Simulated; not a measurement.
# Angle-resolved view of monolayer T-SnSe2, part 2 of 4

Aim: the bands that angle-resolved photoemission would see on monolayer T-SnSe2, and the vacuum level. Spin–orbit coupling is left out of the bands unless a step names it.

DFT, LDA, plane-wave PAW, default files, scalar-relativistic.

So far: Set-up; The crystal that the slab is cut from.

## Step 3: Relaxation

System of this step: SnSe2. The cell holds 3 atoms: 2 Se and 1 Sn. Cell: a = 3.811 Å, b = 3.811 Å, c = 18.056 Å, α = 90.0°, β = 90.0°, γ = 120.0°. It derives from SnSe2. How the cell was made: sheets cut from a layered crystal; 1 sheet. Regions: L1, 1 atom (1 Se); L2, 1 atom (1 Sn); L3, 1 atom (1 Se). Vacuum lies along c.

Levels and vacuum steps follow bond lengths, so the atoms are relaxed first. A dispersion term is on. Its parameters are those fitted for PBE, a rough choice beside LDA, which binds strongly by itself.

The input, input.yaml:

```yaml
crystal:
  lattice:
    - [3.811, 0.0, 0.0]
    - [-1.9055, 3.300422814, 0.0]
    - [0.0, 0.0, 18.055728]
  atoms:
    - { symbol: Se, position: [0.333333333, 0.666666667, 0.584619352] }
    - { symbol: Sn, position: [0.0, 0.0, 0.5] }
    - { symbol: Se, position: [0.666666667, 0.333333333, 0.415380648] }
kpoints:
  mp_grid: { grid: [6, 6, 1] }
scf:
  occupations: { method: fermi_dirac, width: 0.02 }
  n_extra_bands: 8
hamiltonian:
  xc: lda
  pseudopotentials: { kind: paw }
  dispersion: d3bj
output:
  forces: true
  write_potential: true
  volumetric_format: []
relax:
  f_tol: 0.03
  max_steps: 45
  cell: { fix: [c, alpha, beta] }
```

On the command line:

```bash
dft run input.yaml --threads 2 --pin off --max-ram 4096MiB --backend cpu --events-out ev --progress --plain --runs-dir out
```

Numbers of over 12 decimals in the logs are rounded to 6 here.

Output:

```text
Warning: the engine holds no damping parameters fitted to this dispersion correction and functional, so the run takes those fitted to pbe (hamiltonian.dispersion, under Limitations)
[...]
Crystal: 3 atoms, lattice volume = 227.103 Å³
Basis set: ecut = 420 eV, 4429 PW (Γ)
Bands: 31, of which v1, the nominal top of the filled ones, is band 23 counted from 1 (22 counted from 0)
Symmetry: 12 space group operations
[...]
k-points: 7 of 36
[...]
SCF iter   1: F=—  HF=-16647.611302 eV  |F-HF|=—  |Δ(HF+E_count)|=         —  Δρ=3.43e-3  dr2=1.36e-2  ethr=1.77e-3  ⟨swp⟩=8.6  Hψ=1126  notcnv=0  defer=1
[...]
SCF iter   7: F=-16647.607242 eV  HF=-16647.607242 eV  |F-HF|=2.76e-9  |Δ(HF+E_count)|=   6.36e-8  Δρ=1.49e-6  dr2=6.72e-9  ethr=1.54e-10  ⟨swp⟩=7.1  Hψ=1251  notcnv=0
SCF 1 converged in 7 iterations: F = -16647.607242 eV  dr2 = 6.72e-9
[...]
relax step   1: F+E_penalty+E_count = -16647.60724182 eV  Δ(F+E_penalty+E_count) = +0.000e0 eV  max|allowed force component| = 2.782e-1 eV/Å  Δτ_max = 0.0000 Å  P = -0.251 GPa  Ω = 227.103 Å³  fix = [c, alpha, beta]  reactions: c +0.593 GPa  (7 SCF iters, dr2 threshold 1.00e-7 eV, accepted)
Crystal: 3 atoms, lattice volume = 211.871 Å³
Basis set: ecut = 420 eV, 4141 PW (Γ)
[...]
iter 1 solved again at ethr=1.32e-4 eV; its pass at ethr=3.10e-3 eV (dr2=6.07e-2 eV) is discarded
[...]
SCF iter   6: F=-16647.523270 eV  HF=-16647.523270 eV  |F-HF|=2.83e-7  |Δ(HF+E_count)|=   1.07e-6  Δρ=1.11e-5  dr2=2.73e-7  ethr=6.52e-10  ⟨swp⟩=10.9  Hψ=1803  notcnv=0
SCF 2 converged in 6 iterations: F = -16647.523270 eV  dr2 = 2.73e-7
relax step   2: F+E_penalty+E_count = -16647.52326994 eV  Δ(F+E_penalty+E_count) = +8.397e-2 eV  max|allowed force component| = 1.038e0 eV/Å  Δτ_max = 0.1718 Å  P = -0.958 GPa  Ω = 211.871 Å³  energy of the carried Pulay correction = +1.595e-3 eV  fix = [c, alpha, beta]  (6 SCF iters, dr2 threshold 3.00e-7 eV, rejected (line search))
Crystal: 3 atoms, lattice volume = 220.428 Å³
Basis set: ecut = 420 eV, 4345 PW (Γ)
[...]
SCF iter   9: F=-16647.641189 eV  HF=-16647.641189 eV  |F-HF|=5.82e-11  |Δ(HF+E_count)|=  1.38e-10  Δρ=3.93e-8  dr2=2.33e-12  ethr=1.00e-12  ⟨swp⟩=5.9  Hψ=1105  notcnv=0
SCF 3 converged in 9 iterations: F = -16647.641189 eV  dr2 = 2.33e-12
relax step   3: F+E_penalty+E_count = -16647.64118893 eV  Δ(F+E_penalty+E_count) = -3.395e-2 eV  max|allowed force component| = 5.451e-2 eV/Å  Δτ_max = 0.0518 Å  P = -0.266 GPa  Ω = 220.428 Å³  energy of the carried Pulay correction = +6.857e-4 eV  fix = [c, alpha, beta]  reactions: c -0.131 GPa  (9 SCF iters, accepted)
[...]
relax step   4: F+E_penalty+E_count = -16647.64388921 eV  Δ(F+E_penalty+E_count) = -2.700e-3 eV  max|allowed force component| = 2.432e-3 eV/Å  Δτ_max = 0.0010 Å  P = -0.043 GPa  Ω = 218.364 Å³  energy of the carried Pulay correction = +9.019e-4 eV  fix = [c, alpha, beta]  reactions: c -0.011 GPa  (5 SCF iters, dr2 threshold 2.78e-7 eV, accepted)
[...]
relax step   5: F+E_penalty+E_count = -16647.64402554 eV  Δ(F+E_penalty+E_count) = -1.363e-4 eV  max|allowed force component| = 1.616e-4 eV/Å  Δτ_max = 0.0011 Å  P = -0.004 GPa  Ω = 217.896 Å³  energy of the carried Pulay correction = +9.511e-4 eV  fix = [c, alpha, beta]  reactions: c -0.005 GPa  (5 SCF iters, dr2 threshold 8.53e-9 eV, accepted)
[...]
SCF iter   1: F=—  HF=-16647.643085 eV  |F-HF|=—  |Δ(HF+E_count)|=         —  Δρ=2.81e-5  dr2=2.39e-7  ethr=6.72e-7  ⟨swp⟩=3.7  Hψ=1664  notcnv=0
eigensolver tolerance schedule: the retry pair's looser diagonalisation over-reported the residual by 1291.63 of it (diagonalisation noise at 0.39 of the residual, at the tolerance the schedule requests for it); recorded, not acted on — ethr = c·dr2/N_el stays at c = 1.0e-1
[...]
SCF iter   2: F=—  HF=-16647.643072 eV  |F-HF|=—  |Δ(HF+E_count)|=   1.31e-5  Δρ=1.46e-5  dr2=7.64e-8  ethr=5.20e-10  ⟨swp⟩=3.0  Hψ=425  notcnv=0
[...]
SCF iter   6: F=-16647.643072 eV  HF=-16647.643072 eV  |F-HF|=1.82e-11  |Δ(HF+E_count)|=  2.55e-11  Δρ=5.26e-8  dr2=3.15e-12  ethr=1.00e-12  ⟨swp⟩=8.1  Hψ=1025  notcnv=0
SCF 6 converged in 6 iterations: F = -16647.643072 eV  dr2 = 3.15e-12
relax step   6: F+E_penalty+E_count = -16647.64307196 eV  Δ(F+E_penalty+E_count) = +9.536e-4 eV  max|allowed force component| = 7.979e-4 eV/Å  Δτ_max = 0.0000 Å  P = -0.004 GPa  Ω = 217.896 Å³  fix = [c, alpha, beta]  reactions: c -0.005 GPa  stress off target by 3.84e-3 GPa on what of the cell is left free  SCF on the basis re-selected at this cell (its energy is not comparable with the rows above)  (6 SCF iters)
basis re-selected at this cell: Δ(F+E_penalty+E_count) = +9.536e-4 eV, ΔP = -0.000 GPa vs the last step (what re-selecting the basis moved, of the pressure what is left beyond the Pulay correction that the steps carried, after the strain that the cell walked since its last selection, with what the two solves' SCF thresholds leave and, on support functions, any second-order correction that the steps lacked; it is no measure of the basis error at this ecutwfc). The dense FFT grid was sized anew with the basis: this SCF ran on 25×25×125 points, the steps before it on 27×27×125, so part of this shift can come from that change (see relax.cell in the input reference). [rest of the remark cut]
WARN: The output density's exchange-correlation potential varies sharply where the density is thin. Do not read a vacuum level from v_tot or v_xc, or from such a field of the output density. On a cell that repeats whose density bears no net charge and no dipole along the vacuum's axis use v_es (v_loc + v_h of the components); under efield.dipole_correction with no amplitude use v_es + v_field, which holds any externa [...]
SCF converged after 6 iterations
Free energy (F): -16647.643072 eV
[...]
Internal energy: -16647.643072 eV  (E = F + TS)
E sigma→0 (E₀):  -16647.643072 eV
Fermi energy:    -0.786721 eV
[...]
--- Forces (eV/Å), atoms counted from 1 ---
  atom   1  Se    -0.00000000     0.00000000     0.00079794
  atom   2  Sn    -0.00000000     0.00000000     0.00000000
  atom   3  Se     0.00000000    -0.00000000    -0.00079794
  max |Σ_I F_I| component: 2.65e-31 eV/Å
--- Stress (GPa, compression-positive) ---
       -0.003844      -0.000000       0.000000
        0.000000      -0.003844       0.000000
        0.000000       0.000000      -0.004514
  P = ⅓ Tr σ = -0.0041 GPa (-0.041 kbar)
--- Band table (eV; the first three rows and the last of 7) ---
  k-point 0: bands = [... 19 lower, -1.6195, -1.6195, -1.1762, -1.1762, 0.5626, 1.9572, 3.5331, 3.5331, ... 4 higher]
  k-point 1: bands = [... 19 lower, -2.5592, -2.3387, -2.3081, -1.1345, 1.2486, 2.7046, 3.8898, 4.1287, ... 4 higher]
  k-point 2: bands = [... 19 lower, -3.6917, -3.1921, -2.0597, -1.3847, 0.1116, 2.9856, 4.0965, 4.6656, ... 4 higher]
  k-point 6: bands = [... 19 lower, -5.1290, -4.7698, -2.1843, -2.1843, 0.6368, 4.0056, 4.0056, 5.5467, ... 4 higher]
--- Relaxed structure (5 steps of the walk, 4 accepted, 1 SCFs on fresh bases) ---
  F+E_penalty+E_count = -16647.64307196 eV   max|allowed force component| = 7.979e-4 eV/Å   (the final SCF, on the basis selected at the relaxed cell)
  cell:  # Å, volume = 217.8964 Å³
    - [3.732951, 0.0, 0]
    - [-1.866475, 3.232830, 0]
    - [0, 0, 18.055728]
  atoms:
    - { symbol: Se, position: [0.333333, 0.666667, 0.587604] }
    - { symbol: Sn, position: [0, 0, 0.5] }
    - { symbol: Se, position: [0.666667, 0.333333, 0.412396] }
```

Elapsed: 7.5 s, on 2 threads of Arm Neoverse V2, shared host; peak memory 0.45 GiB; 14 s of CPU time.

Relaxation path:

```
step  energy less that of the first step (eV)  largest force component (eV/Å)  pressure (GPa)  volume (Å³)
   1                                   0.0000                          0.2782           -0.25       227.10
   2                                   0.0840                          1.0382           -0.96       211.87
   3                                  -0.0339                          0.0545           -0.27       220.43
   4                                  -0.0366                          0.0024           -0.04       218.36
   5                                  -0.0368                          0.0002            0.00       217.90
  6*                                  -0.0358                          0.0008            0.00       217.90
```

Relaxation steps marked * repeat the geometry before them on a plane-wave basis chosen anew for their cell, so energy and pressure can jump there. Relaxation step 2 was tried and not accepted.

The run keeps the 12 symmetry operations that it works with, so distortions that break them were not tested.

```
cell as run  before  after  change
      a (Å)   3.811  3.733  -2.0 %
      b (Å)   3.811  3.733  -2.0 %
```

The atoms that moved most (Å, along periodic axes as changes of fractional coordinates times the final cell, across vacuum about the mean position):

```
atom     dx     dy      dz  length
 Se1  0.000  0.000   0.054   0.054
 Se3  0.000  0.000  -0.054   0.054
```

Final coordinates:

```cif
data_structure
_symmetry_space_group_name_H-M 'P 1'
_symmetry_Int_Tables_number 1
_cell_length_a 3.7330
_cell_length_b 3.7330
_cell_length_c 18.0557
_cell_angle_alpha 90.000
_cell_angle_beta 90.000
_cell_angle_gamma 120.000
_cell_volume 217.90
loop_
_atom_site_label
_atom_site_type_symbol
_atom_site_fract_x
_atom_site_fract_y
_atom_site_fract_z
_atom_site_occupancy
Se1 Se 0.33333 0.66667 0.58760 1
Sn2 Sn 0.00000 0.00000 0.50000 1
Se3 Se 0.66667 0.33333 0.41240 1
```

Numbers from this step:

```yaml
free_energy: -16647.6431 eV
fermi_energy: -0.7867 eV
gap_by_band_count: 0.6808 eV
pressure: -0.004067 GPa
work_function_upper_face: 5.704 eV
work_function_lower_face: 5.704 eV
```

The relaxation ends with a largest force component of 8.0e-4 eV/Å.

## Step 4: Bands by layer

The main run: bands along the zone's path, the projected DOS and the planar potential.

The input, input.yaml:

```yaml
crystal:
  lattice:
    - [3.7329506335, 0.0, 0.0]
    - [-1.8664753168, 3.2328300797, 0.0]
    - [0.0, 0.0, 18.055728]
  atoms:
    - { symbol: Se, position: [0.3333333333, 0.6666666667, 0.5876043402] }
    - { symbol: Sn, position: [0.0, 0.0, 0.5] }
    - { symbol: Se, position: [0.6666666667, 0.3333333333, 0.4123956598] }
kpoints:
  mp_grid: { grid: [12, 12, 1] }
scf:
  occupations: { method: fermi_dirac, width: 0.02 }
  n_extra_bands: 8
hamiltonian:
  xc: lda
  pseudopotentials: { kind: paw }
output:
  forces: true
  write_potential: true
  volumetric_format: []
  efg: { contact_densities: true }
  dos:
    projected: true
    de: 0.05
    e_range: [-30, 12]
    method: { smearing: { sigma: 0.12, scheme: gaussian } }
  eigenstates:
    kpoints:
      - [0.33333333, 0.33333333, 0.0]
      - [0.31666667, 0.31666667, 0.0]
      - [0.3, 0.3, 0.0]
      - [0.28333333, 0.28333333, 0.0]
      - [0.26666667, 0.26666667, 0.0]
      - [0.25, 0.25, 0.0]
      # [... 40 more points ...]
      - [0.36666667, 0.26666667, 0.0]
      - [0.35, 0.3, 0.0]
    e_range: [-8.0, 6.0]
    unfold:
      supercell_matrix: [[1, 0, 0], [0, 1, 0], [0, 0, 1]]
      layers:
        axis: 3
        edges: [0.193844, 0.436535, 0.45769, 0.54231, 0.563465, 0.806156]
```

Output:

```text
[...]
Crystal: 3 atoms, lattice volume = 217.896 Å³
Basis set: ecut = 420 eV, 4297 PW (Γ)
Bands: 31, of which v1, the nominal top of the filled ones, is band 23 counted from 1 (22 counted from 0)
Symmetry: 12 space group operations
[...]
k-points: 19 of 144
[...]
SCF iter   1: F=—  HF=-16646.861991 eV  |F-HF|=—  |Δ(HF+E_count)|=         —  Δρ=3.51e-3  dr2=1.39e-2  ethr=1.77e-3  ⟨swp⟩=8.7  Hψ=3120  notcnv=0
[...]
SCF iter   7: F=-16646.858016 eV  HF=-16646.858016 eV  |F-HF|=1.26e-9  |Δ(HF+E_count)|=   1.89e-8  Δρ=1.75e-6  dr2=5.10e-9  ethr=2.17e-10  ⟨swp⟩=18.6  Hψ=4313  notcnv=0
SCF 1 converged in 7 iterations: F = -16646.858016 eV  dr2 = 5.10e-9
[...]
NSCF: frozen V_eff on 48 k-points
[...]
SCF converged after 7 iterations
Free energy (F): -16646.858016 eV
[...]
Internal energy: -16646.858016 eV  (E = F + TS)
E sigma→0 (E₀):  -16646.858016 eV
Fermi energy:    -0.781585 eV
[...]
--- Forces (eV/Å), atoms counted from 1 ---
  atom   1  Se     0.00000000     0.00000000     0.09628089
  atom   2  Sn    -0.00000000    -0.00000000     0.00000000
  atom   3  Se    -0.00000000    -0.00000000    -0.09628089
  max |Σ_I F_I| component: 1.39e-17 eV/Å
[...]
atom   1  Se V_zz =    -5.654399   η = 0.0000   by run symmetry: allowed
            electrostatic potential = -4701.118251 V   contact ρ = 261635.346611 e/Å³
  atom   2  Sn V_zz =    -0.737731   η = 0.0000   by run symmetry: allowed
            electrostatic potential = -8160.456834 V   contact ρ = 1231401.742675 e/Å³
  atom   3  Se V_zz =    -5.654399   η = 0.0000   by run symmetry: allowed
            electrostatic potential = -4701.118251 V   contact ρ = 261635.346611 e/Å³
--- Band table (eV; the first three rows and the last of 19) ---
  k-point 0: bands = [... 19 lower, -1.6272, -1.6272, -1.1846, -1.1846, 0.5581, 1.9537, 3.5294, 3.5294, ... 4 higher]
  k-point 1: bands = [... 19 lower, -2.3255, -1.8789, -1.6194, -1.1257, 0.9887, 2.4420, 3.3259, 3.7102, ... 4 higher]
  k-point 2: bands = [... 19 lower, -2.5660, -2.3458, -2.3147, -1.1430, 1.2429, 2.7010, 3.8854, 4.1245, ... 4 higher]
  k-point 18: bands = [... 19 lower, -5.1348, -4.7757, -2.1913, -2.1913, 0.6308, 4.0011, 4.0011, 5.5429, ... 4 higher]
```

Wall time 8.9 s (2 threads); peak memory 0.53 GiB; 17 s of CPU time.

Numbers from this step:

* free energy: -16646.8580 eV
* Fermi energy: -0.7816 eV
* gap by band count: 0.6671 eV
* share of occupied states in no projected shell: 0.0048 of the occupied states in the window
* DOS at the Fermi level: 0.0015 states/eV/cell
* work function, upper face: 5.700 eV
* work function, lower face: 5.700 eV

A(k,E), total over k along the path and E. Zero: Fermi level.

Ten even steps from '_' (0.0 eV⁻¹) to '@' (4.3 eV⁻¹), each cell a mean:
```
++==--..__::++--__::--------==++--____..----------::**##****
____..::--::..==**++------====..____........____::::________
__________________..--______------::::..::::----..__________
______________________------________________________________
____________..::--::__________....__________________________
....--------::..__..--::__::--::----..__________________....
--::__________________..--..________::::__________..--------
________________________________________::--::::--::________
____________________________....______________..____________
________________::++**##@@##++--::--------==--::::__________
==----------++**++..--##==**++==....::----------++**++--====
----------------==**##======**##@@++::______________..------
________..==..__--++__________::..==++==--..________________
______::::____--==______________::__::--==********==..______
__..--__..::++==__________________::______________::----..__
++==--==--==::______________________--..____________..--++++
**++==----____________________________::--..________..::==++
__________________________________________----------::______
____________________________________________________________
____________..----------------------..______________________
________..----______________________----..__________________
__..::--::______________________________::------::::....____
```
Columns: k along the path (Å⁻¹) from 0 to 2.65; rows upwards: E (eV) from -7.7 to 4.84.

A(k,E), top over k along the path and E. Zero: Fermi level.

Ten even steps from '0' (0.00 eV⁻¹) to '9' (1.45 eV⁻¹), each cell a mean:
```
432001430121212320012333324555
000232135422122100111000110000
000000000120002222111122100000
000000000002220000000000000000
000000013200000110000000000000
113333210021012122100000000011
320000000001210000220000013333
000000000000000000002221320000
000000000000101100000001000000
000000002678975334343433200000
433333565136365401233333565344
334343334563336684100000001333
000013102400000114432000000000
000220023000000020233545531000
013002330000000001000000023310
532323200000000000210000001245
443320000000000000012100000234
000000000000000000000232232000
000000000000000000000000000000
000000022222222222000000000000
000001200000000000120000000000
001110000000000000001111110000
```
Columns: k along the path (Å⁻¹) from 0 to 2.65; rows upwards: E (eV) from -7.7 to 4.84.

A(k,E), middle over k along the path and E. Zero: Fermi level.

Ten even steps from '0' (0.00 eV⁻¹) to '9' (1.13 eV⁻¹), each cell a mean:
```
864113640365657840013333328999
001454258767776200111100120000
000000000230003443212222100000
000000000003331000000000000000
000000123200000110000000000000
012333210122023133100000000000
210000000001310000330000013322
000000000000000000003332420000
000000000000000000000011000000
000000001233532101111100000000
322222232125354301132222333222
222111223462225574100000000122
000002103400000213443100000000
000110034000000020123666741000
012013640000000002000000034310
444654200000000001310000001454
753330000000000000023100001246
000000000000000000000332332000
000000000000000000000000000000
000000155544444555200000000000
000025510000000001452000000000
124540000000000000003555543211
```
Columns: k along the path (Å⁻¹) from 0 to 2.65; rows upwards: E (eV) from -7.7 to 4.84.

[end of part 2 of 4]

[Logs are printed without paths, hosts, clocks, repeated set-up lines and the standing remarks that a program may print on its own settings, such as how far it seeks lower states.]

[Hosts, paths, dates, database ids (printed as entryN), source tags and the programs' standing remarks are cut or masked in the printed files.]

[Maps of the electrostatic potential energy from the program leave out the sawtooth potential of an applied field or a dipole correction, so their vacuum need not be flat; work functions include it.]
